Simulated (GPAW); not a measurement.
**Local fields in the dielectric function of LiCl (Fm-3m)**

What do local fields and a kernel do to the response of LiCl (Fm-3m)?

Calculated with GPAW 26.7.0; LDA and many-body steps on it, plane waves.

**1. The starting structure**

It takes space group Fm-3m (No. 225, cubic). Conventional cell: a = 5.143 Å, b = 5.143 Å, c = 5.143 Å, α = 90.00°, β = 90.00°, γ = 90.00°. Li has 6 Cl at 2.57 Å nearest. Nearest to Cl lie 6 Li at 2.57 Å. Farther neighbours and most contacts between anions are not listed.

Structure file:

```
Li Cl
1.0
     0.00000    2.57150    2.57150
     2.57150    0.00000    2.57150
     2.57150    2.57150    0.00000
Li Cl
1 1
Cartesian
  0.0000 0.0000 0.0000
  2.5715 2.5715 2.5715
```

The cell and positions come from the Crystallography Open Database and are kept as given unless a step says otherwise.

**2. Empty states on the mesh, 10×10×10 mesh, 45 bands**

This step: GPAW 26.7.0; DFT, LDA, plane waves, PAW.

The sums over transitions need many empty states on a uniform mesh; this step solves for them.

The input, run.py:

```python
import json
import numpy as np
from gpaw.mpi import world
from gpaw import GPAW

calc = GPAW('gs.gpw').fixed_density(kpts={'size': (10, 10, 10), 'gamma': True},
    nbands=52,
    convergence={'bands': 45},
    txt='nscf.txt')
calc.write('full.gpw', mode='all')
res = {}
kpts = calc.get_ibz_k_points()
res['kpts'] = kpts
res['eigenvalues'] = [calc.get_eigenvalues(kpt=k) for k in range(len(kpts))]
res['n_electrons'] = calc.get_number_of_electrons()

if world.rank == 0:
    with open('result.json', 'w') as f:
        json.dump(res, f, default=lambda x: x.tolist())
```

Run with:

```sh
$ mpirun -n 4 gpaw python run.py
```

Numbers of over 12 decimals in the logs are rounded to 6 here.

Log:

```text
Diagonalizing LCAO Hamiltonian
Converting LCAO to pw mode
convergence criteria:
- Maximum integral of absolute [eigenst]ate change: 4e-08 eV^2 / valence electron
maximum number of iterations: 100

SCF iterations
|iter     |     time |      energy | eigst |  dens |
|iter:   1|  |             | +4.34 |       |
|iter:   2|  |             | +3.06 |       |
|iter:   3|  |             | +1.96 |       |
[...]
|iter:  11|  |             | -6.74 |       |
|iter:  12|  |             | -7.24 |       |
|iter:  13|  |             | -7.75c|       |
SCF steps: 13
  __  _  _
 | _ |_)|_||  |
 |__||  | ||/\| - 26.7.0

Input parameters:
  mode=PW(ecut=600.0),
  convergence={'bands': 45},
  gpts=array([21, 21, 21]),
  kpts=MonkhorstPack(size=(10, 10, 10), gamma=True),
  maxiter=100,
  nbands=52,
  occupations=Occupations(name='fermi-dirac', width=0.001, fixmagmom=False),
  parallel={},
  xc=XC(name='LDA')
# Writing to full.gpw (mode='all')
  [... matrices ...]

timing:  # [seconds]
  Total: 0.047  # ━━━━━━━━━━━━━━━━━━━━━━━━━━━━━━━━━━━━━━━━━━━━━━━━━━━━━━━━━━━
```

Run time: 20 s. Hardware: 4 MPI ranks of Arm Neoverse V1, shared host; peak memory 0.66 GiB.

This step gave:

```yaml
gap: 5.937 eV
k_of_the_valence_top: 0.2, 0.1, 0.1
k_of_the_conduction_bottom: 0, 0, 0
least_direct_gap: 5.941 eV
k_points_computed: 47
lowest_point_of_the_top_converged_band_above_the_valence_top: 57.6178 eV
```

On this mesh the gap is 5.937 eV.

**3. RPA response**

The response function is computed on a frequency grid, with local fields up to the given cutoff.

This step: linear response, RPA, on LDA, plane waves, PAW.

The input, run.py:

```python
import json
import numpy as np
from gpaw.mpi import world
from gpaw.response.df import DielectricFunction

df = DielectricFunction('full.gpw',
    ecut=50,
    nbands=45,
    eta=0.2,
    frequencies={'type': 'nonlinear', 'domega0': 0.05, 'omega2': 10.0},
    intraband=False,
    txt='df.txt')
res = {'optical': {}, 'eels': []}
for d in 'x':
    y0, y = df.get_dielectric_function(direction=d, xc='RPA', filename=None)
    res['optical'][d] = [y0.real, y0.imag, y.real, y.imag]
res['w'] = df.get_frequencies()
for q_c in [[0.1, 0, 0], [0.2, 0, 0], [0.5, 0, 0], [0.8, 0, 0], [1.2, 0, 0]]:
    res['eels'].append(df.get_eels_spectrum(q_c=q_c, xc='RPA', filename=None))

if world.rank == 0:
    with open('result.json', 'w') as f:
        json.dump(res, f, default=lambda x: x.tolist())
```

Run with:

```sh
$ mpirun -n 4 gpaw python run.py
```

Log:

```text
Using integrator: PointIntegrator
NonLinearFrequencyDescriptor(from 0.000 to 77.361 eV, 369 points)
Nonperiodic BCs:  [False False False]
Using integrator: PointIntegrator
NonLinearFrequencyDescriptor(from 0.000 to 77.361 eV, 369 points)
Nonperiodic BCs:  [False False False]

Calculating chi0 body with:
    Ground state adapter containing:
    Number of spins: 1
    Number of kpoints: 1000
    Number of irreducible kpoints: 47
    Number of completely occupied states: 4
    Number of partially occupied states: 4
    Occupied states memory: 0.565247 M / cpu

    Linear response parametrization:
    q_c: [0.0, 0.0, 0.0]
    Number of frequency points: 369
    Planewave cutoff: 50.0
    Number of bands: 45
    Number of planewaves: 27
    Broadening (eta): 0.2
    comm.size: 4
    kncomm.size: 4
    blockcomm.size: 1

    Memory estimate of potentially large arrays:
        chi0_wGG: 4.104630 M / cpu
Integrating chi0 body.

Symmetries of q_c:
    Direct symmetries (Uq -> q): 48
    Indirect symmetries (TUq -> q): 0
In total 48 allowed symmetries.

  [... matrices ...]
47 groups of equivalent kpoints. 95.3% reduction.

Integral kind: spectral function

Calculating chi0 optical extensions with:
    Ground state adapter containing:
    Number of spins: 1
    Number of kpoints: 1000
    Number of irreducible kpoints: 47
    Number of completely occupied states: 4
    Number of partially occupied states: 4
    Occupied states memory: 0.565247 M / cpu

    Linear response parametrization:
    Number of frequency points: 369
    Planewave cutoff: 50.0
    Number of bands: 45
    Number of planewaves: 27
    Broadening (eta): 0.2
Integrating chi0 head and wings.

Symmetries of q_c:
    Direct symmetries (Uq -> q): 48
    Indirect symmetries (TUq -> q): 0
In total 48 allowed symmetries.

  [... matrices ...]
47 groups of equivalent kpoints. 95.3% reduction.

Integral kind: spectral function wings

Calculating chi0 body with:
    Ground state adapter containing:
    Number of spins: 1
    Number of kpoints: 1000
    Number of irreducible kpoints: 47
    Number of completely occupied states: 4
    Number of partially occupied states: 4
    Occupied states memory: 0.565247 M / cpu

    Linear response parametrization:
    q_c: [0.1, 0.0, 0.0]
    Number of frequency points: 369
    Planewave cutoff: 50.0
    Number of bands: 45
    Number of planewaves: 24
    Broadening (eta): 0.2
    comm.size: 4
    kncomm.size: 4
    blockcomm.size: 1

    Memory estimate of potentially large arrays:
        chi0_wGG: 3.2431640625 M / cpu
Integrating chi0 body.

Symmetries of q_c:
    Direct symmetries (Uq -> q): 6
    Indirect symmetries (TUq -> q): 0
In total 6 allowed symmetries.

  [... matrices ...]
220 groups of equivalent kpoints. 78.0% reduction.

Integral kind: spectral function

[... 4 further calls ...]
```

Elapsed: 17 s, on 4 MPI ranks; peak memory 0.83 GiB; 67 s of CPU time.

This step gave:

| Item | Value |
| --- | --- |
| ε at zero frequency | 2.851 |
| the same without local fields | 3.349 |

The static value is 2.85.

The ε₂ has structure finer than the step of the table below, so its rows give means over 2 eV, whole bins alone (the curve runs from 0 to 39.8 eV). Peaks (eV: height): xx, no local fields 8.8: 6.21, 10.0: 6.95; xx, local fields 8.0: 3.89, 8.8: 4.28, 10.0: 3.36.

RPA, broadening 0.2 eV. The ε₂ by photon energy; means over each step:

| photon energy (eV) | xx, no local fields | xx, local fields |
| --- | --- | --- |
| 2 | 0.0253 | 0.0193 |
| 4 | 0.0804 | 0.0627 |
| 6 | 0.958 | 0.834 |
| 8 | 4.61 | 3.58 |
| 10 | 5.85 | 3.09 |
| 12 | 3.30 | 2.95 |
| 14 | 1.04 | 1.46 |
| 16 | 0.774 | 0.685 |
| 18 | 0.678 | 0.574 |
| 20 | 0.600 | 0.646 |
| 22 | 0.201 | 0.536 |
| 24 | 0.168 | 0.262 |
| 26 | 0.0943 | 0.298 |
| 28 | 0.0599 | 0.246 |
| 30 | 0.0377 | 0.240 |
| 32 | 0.0231 | 0.155 |
| 34 | 0.0267 | 0.122 |
| 36 | 0.0234 | 0.0755 |
| 38 | 0.0178 | 0.0455 |

Optical limit, local fields. Loss function, xx against energy loss; read off at these points:

| energy loss (eV) | loss function, xx |
| --- | --- |
| 0.0 | 0 |
| 1.0 | 0.00103 |
| 2.0 | 0.00215 |
| 3.0 | 0.00350 |
| 4.0 | 0.00533 |
| 5.0 | 0.00847 |
| 6.0 | 0.0215 |
| 7.0 | 0.0780 |
| 8.0 | 0.161 |
| 9.0 | 0.229 |
| 10.0 | 0.241 |
| 11.0 | 0.282 |
| 12.0 | 0.313 |
| 13.0 | 0.359 |
| 14.0 | 0.735 |
| 15.0 | 1.22 |
| 15.8 | 1.55 |
| 16.0 | 1.33 |
| 17.0 | 1.15 |
| 17.4 | 1.38 |
| 18.0 | 1.14 |
| 19.0 | 1.02 |
| 20.0 | 0.746 |
| 21.0 | 0.868 |
| 22.0 | 1.47 |
| 22.4 | 1.66 |
| 23.0 | 1.28 |
| 24.0 | 0.724 |
| 25.0 | 0.643 |
| 26.0 | 0.624 |
| 27.0 | 0.647 |
| 28.0 | 0.587 |
| 29.0 | 0.471 |
| 30.0 | 0.470 |
| 30.8 | 0.619 |
| 31.0 | 0.601 |
| 32.0 | 0.339 |
| 33.0 | 0.286 |
| 34.0 | 0.290 |
| 35.0 | 0.193 |
| 36.0 | 0.151 |
| 37.0 | 0.135 |
| 38.0 | 0.0818 |
| 39.0 | 0.0556 |

The -Im 1/eps(q) has structure finer than the step of the table below, so its rows give means over 2 eV, whole bins alone (the curve runs from 0 to 39.8 eV). Peaks (eV: height): q = 0.212 1/A 15.6: 1.42, 22.4: 1.63; q = 0.423 1/A 16.0: 1.29, 21.8: 1.54; q = 1.058 1/A 14.8: 0.680, 22.0: 1.01, 26.8: 1.01, 30.4: 0.787; q = 1.693 1/A 30.8: 1.03; q = 2.539 1/A 12.0: 0.114, 31.0: 0.466.

RPA, local fields; q along the first reciprocal vector. The -Im 1/eps(q) by energy loss; means over each step:

| energy loss (eV) | q = 0.212 1/A | q = 0.423 1/A | q = 1.058 1/A | q = 1.693 1/A | q = 2.539 1/A |
| --- | --- | --- | --- | --- | --- |
| 2 | 0.00211 | 0.00190 | 0.00114 | 7.0e-4 | 4.3e-4 |
| 4 | 0.00526 | 0.00461 | 0.00258 | 0.00165 | 0.00107 |
| 6 | 0.0247 | 0.0155 | 0.00536 | 0.00451 | 0.00333 |
| 8 | 0.150 | 0.127 | 0.0264 | 0.0309 | 0.0350 |
| 10 | 0.241 | 0.204 | 0.105 | 0.0851 | 0.0906 |
| 12 | 0.321 | 0.316 | 0.240 | 0.168 | 0.106 |
| 14 | 0.669 | 0.697 | 0.581 | 0.209 | 0.0650 |
| 16 | 1.31 | 1.18 | 0.582 | 0.235 | 0.0750 |
| 18 | 1.13 | 0.941 | 0.373 | 0.177 | 0.0855 |
| 20 | 0.816 | 0.797 | 0.579 | 0.235 | 0.0986 |
| 22 | 1.45 | 1.39 | 0.950 | 0.413 | 0.115 |
| 24 | 0.871 | 0.935 | 0.905 | 0.519 | 0.165 |
| 26 | 0.723 | 0.769 | 0.899 | 0.616 | 0.203 |
| 28 | 0.609 | 0.659 | 0.822 | 0.659 | 0.257 |
| 30 | 0.522 | 0.559 | 0.729 | 0.842 | 0.329 |
| 32 | 0.346 | 0.365 | 0.544 | 0.664 | 0.387 |
| 34 | 0.212 | 0.187 | 0.279 | 0.491 | 0.316 |
| 36 | 0.123 | 0.120 | 0.194 | 0.382 | 0.332 |
| 38 | 0.0698 | 0.0759 | 0.133 | 0.253 | 0.274 |

**4. ALDA response**

This step: linear response, ALDA, on LDA, plane waves, PAW.

run.py: that of step 3 with these lines changed.

```diff
@@ -14,7 +14,7 @@
 for d in 'x':
-    y0, y = df.get_dielectric_function(direction=d, xc='RPA', filename=None)
+    y0, y = df.get_dielectric_function(direction=d, xc='ALDA', filename=None)
     res['optical'][d] = [y0.real, y0.imag, y.real, y.imag]
 res['w'] = df.get_frequencies()
-for q_c in [[0.1, 0, 0], [0.2, 0, 0], [0.5, 0, 0], [0.8, 0, 0], [1.2, 0, 0]]:
-    res['eels'].append(df.get_eels_spectrum(q_c=q_c, xc='RPA', filename=None))
+for q_c in [[0.5, 0, 0]]:
+    res['eels'].append(df.get_eels_spectrum(q_c=q_c, xc='ALDA', filename=None))
```

Run with:

```sh
$ mpirun -n 4 gpaw python run.py
```

Log:

```text
Using integrator: PointIntegrator
NonLinearFrequencyDescriptor(from 0.000 to 77.361 eV, 369 points)
Nonperiodic BCs:  [False False False]
Using integrator: PointIntegrator
NonLinearFrequencyDescriptor(from 0.000 to 77.361 eV, 369 points)
Nonperiodic BCs:  [False False False]

Calculating chi0 body with:
    Ground state adapter containing:
    Number of spins: 1
    Number of kpoints: 1000
    Number of irreducible kpoints: 47
    Number of completely occupied states: 4
    Number of partially occupied states: 4
    Occupied states memory: 0.565247 M / cpu

    Linear response parametrization:
    q_c: [0.0, 0.0, 0.0]
    Number of frequency points: 369
    Planewave cutoff: 50.0
    Number of bands: 45
    Number of planewaves: 27
    Broadening (eta): 0.2
    comm.size: 4
    kncomm.size: 4
    blockcomm.size: 1

    Memory estimate of potentially large arrays:
        chi0_wGG: 4.104630 M / cpu
Integrating chi0 body.

Symmetries of q_c:
    Direct symmetries (Uq -> q): 48
    Indirect symmetries (TUq -> q): 0
In total 48 allowed symmetries.

  [... matrices ...]
47 groups of equivalent kpoints. 95.3% reduction.

Integral kind: spectral function

Calculating chi0 optical extensions with:
    Ground state adapter containing:
    Number of spins: 1
    Number of kpoints: 1000
    Number of irreducible kpoints: 47
    Number of completely occupied states: 4
    Number of partially occupied states: 4
    Occupied states memory: 0.565247 M / cpu

    Linear response parametrization:
    Number of frequency points: 369
    Planewave cutoff: 50.0
    Number of bands: 45
    Number of planewaves: 27
    Broadening (eta): 0.2
Integrating chi0 head and wings.

Symmetries of q_c:
    Direct symmetries (Uq -> q): 48
    Indirect symmetries (TUq -> q): 0
[...]
(0,0)   1.00000000  1.00000000  yes
      (1,-1)  0.00000000  0.00000000  yes
      (1,0)   0.00000000  0.00000000  yes
[...]
In total: 1.000000 of the surface norm square is covered on average
      In total: 1.000000 of the surface norm square could be covered on average

    RSHE of atom 1
      (l,m)   max weight  avg weight  included
[...]
In total: 1.000000 of the surface norm square is covered on average
      In total: 1.000000 of the surface norm square could be covered on average

  [... matrices ...]

Calculating chi0 body with:
    Ground state adapter containing:
    Number of spins: 1
    Number of kpoints: 1000
    Number of irreducible kpoints: 47
    Number of completely occupied states: 4
    Number of partially occupied states: 4
    Occupied states memory: 0.565247 M / cpu

    Linear response parametrization:
    q_c: [0.5, 0.0, 0.0]
    Number of frequency points: 369
    Planewave cutoff: 50.0
    Number of bands: 45
    Number of planewaves: 34
    Broadening (eta): 0.2
    comm.size: 4
    kncomm.size: 4
    blockcomm.size: 1

    Memory estimate of potentially large arrays:
        chi0_wGG: 6.508850 M / cpu
Integrating chi0 body.

Symmetries of q_c:
    Direct symmetries (Uq -> q): 12
    Indirect symmetries (TUq -> q): 0
In total 12 allowed symmetries.

  [... matrices ...]
116 groups of equivalent kpoints. 88.4% reduction.

Integral kind: spectral function

Calculating ALDA kernel
Calculating f(G)
    Calculating PAW corrections

    RSHE of atom 0
      (l,m)   max weight  avg weight  included
[...]
In total: 1.000000 of the surface norm square is covered on average
      In total: 1.000000 of the surface norm square could be covered on average

    RSHE of atom 1
      (l,m)   max weight  avg weight  included
[...]
(4,1)   0.00000000  0.00000000  yes
      (4,2)   0.00000000  0.00000000  yes
[... further lines of this kind ...]
      In total: 1.000000 of the surface norm square is covered on average
      In total: 1.000000 of the surface norm square could be covered on average
```

Run time: 6.4 s. Hardware: 4 MPI ranks; peak memory 0.83 GiB.

Numbers from this step:

| Quantity | Value |
| --- | --- |
| ε at zero frequency | 2.995 |
| the same without local fields | 3.349 |

The static value is 3.00.

**5. RPA response, local-field cutoff (10×10×10 mesh, 45 bands, screening to 15 eV, broadening 0.2 eV)**

This step: linear response, RPA, on LDA, plane waves, PAW.

run.py: that of step 4 with these lines changed.

```diff
@@ -6,3 +6,3 @@
 df = DielectricFunction('full.gpw',
-    ecut=50,
+    ecut=15,
     nbands=45,
@@ -14,3 +14,3 @@
 for d in 'x':
-    y0, y = df.get_dielectric_function(direction=d, xc='ALDA', filename=None)
+    y0, y = df.get_dielectric_function(direction=d, xc='RPA', filename=None)
     res['optical'][d] = [y0.real, y0.imag, y.real, y.imag]
@@ -18,3 +18,3 @@
 for q_c in [[0.5, 0, 0]]:
-    res['eels'].append(df.get_eels_spectrum(q_c=q_c, xc='ALDA', filename=None))
+    res['eels'].append(df.get_eels_spectrum(q_c=q_c, xc='RPA', filename=None))
```

Run with:

```sh
$ mpirun -n 4 gpaw python run.py
```

Log:

```text
Using integrator: PointIntegrator
NonLinearFrequencyDescriptor(from 0.000 to 77.361 eV, 369 points)
Nonperiodic BCs:  [False False False]
Using integrator: PointIntegrator
NonLinearFrequencyDescriptor(from 0.000 to 77.361 eV, 369 points)
Nonperiodic BCs:  [False False False]

Calculating chi0 body with:
    Ground state adapter containing:
    Number of spins: 1
    Number of kpoints: 1000
    Number of irreducible kpoints: 47
    Number of completely occupied states: 4
    Number of partially occupied states: 4
    Occupied states memory: 0.565247 M / cpu

    Linear response parametrization:
    q_c: [0.0, 0.0, 0.0]
    Number of frequency points: 369
    Planewave cutoff: 15.0
    Number of bands: 45
    Number of planewaves: 1
    Broadening (eta): 0.2
    comm.size: 4
    kncomm.size: 4
    blockcomm.size: 1

    Memory estimate of potentially large arrays:
        chi0_wGG: 0.00563049 M / cpu
Integrating chi0 body.

Symmetries of q_c:
    Direct symmetries (Uq -> q): 48
    Indirect symmetries (TUq -> q): 0
In total 48 allowed symmetries.

  [... matrices ...]
47 groups of equivalent kpoints. 95.3% reduction.

Integral kind: spectral function

Calculating chi0 optical extensions with:
    Ground state adapter containing:
    Number of spins: 1
    Number of kpoints: 1000
    Number of irreducible kpoints: 47
    Number of completely occupied states: 4
    Number of partially occupied states: 4
    Occupied states memory: 0.565247 M / cpu

    Linear response parametrization:
    Number of frequency points: 369
    Planewave cutoff: 15.0
    Number of bands: 45
    Number of planewaves: 1
    Broadening (eta): 0.2
Integrating chi0 head and wings.

Symmetries of q_c:
    Direct symmetries (Uq -> q): 48
    Indirect symmetries (TUq -> q): 0
In total 48 allowed symmetries.

  [... matrices ...]
47 groups of equivalent kpoints. 95.3% reduction.

Integral kind: spectral function wings

Calculating chi0 body with:
    Ground state adapter containing:
    Number of spins: 1
    Number of kpoints: 1000
    Number of irreducible kpoints: 47
    Number of completely occupied states: 4
    Number of partially occupied states: 4
    Occupied states memory: 0.565247 M / cpu

    Linear response parametrization:
    q_c: [0.5, 0.0, 0.0]
    Number of frequency points: 369
    Planewave cutoff: 15.0
    Number of bands: 45
    Number of planewaves: 2
    Broadening (eta): 0.2
    comm.size: 4
    kncomm.size: 4
    blockcomm.size: 1

    Memory estimate of potentially large arrays:
        chi0_wGG: 0.022522 M / cpu
Integrating chi0 body.

Symmetries of q_c:
    Direct symmetries (Uq -> q): 12
    Indirect symmetries (TUq -> q): 0
In total 12 allowed symmetries.

  [... matrices ...]
116 groups of equivalent kpoints. 88.4% reduction.

Integral kind: spectral function
```

It took 5.9 s on 4 MPI ranks; peak memory 0.77 GiB; 23 s of CPU time.

Numbers from this step:

* ε at zero frequency: 3.349
* the same without local fields: 3.349

The static value is 3.35.

[end of part 1 of 2]

[Paths, hosts, dates, memory and timing lines, banners, echoed tables and standing remarks are left out of the program output.]

[Logs are printed without paths, hosts, clocks, repeated set-up lines and the standing remarks that a program may print on its own settings, such as how far it seeks lower states.]

[Runs of the session that timed out or met a known fault of the program may be left out.]

[Hosts, paths, dates, database ids (printed as entryN), source tags and the programs' standing remarks are cut or masked in the printed files.]
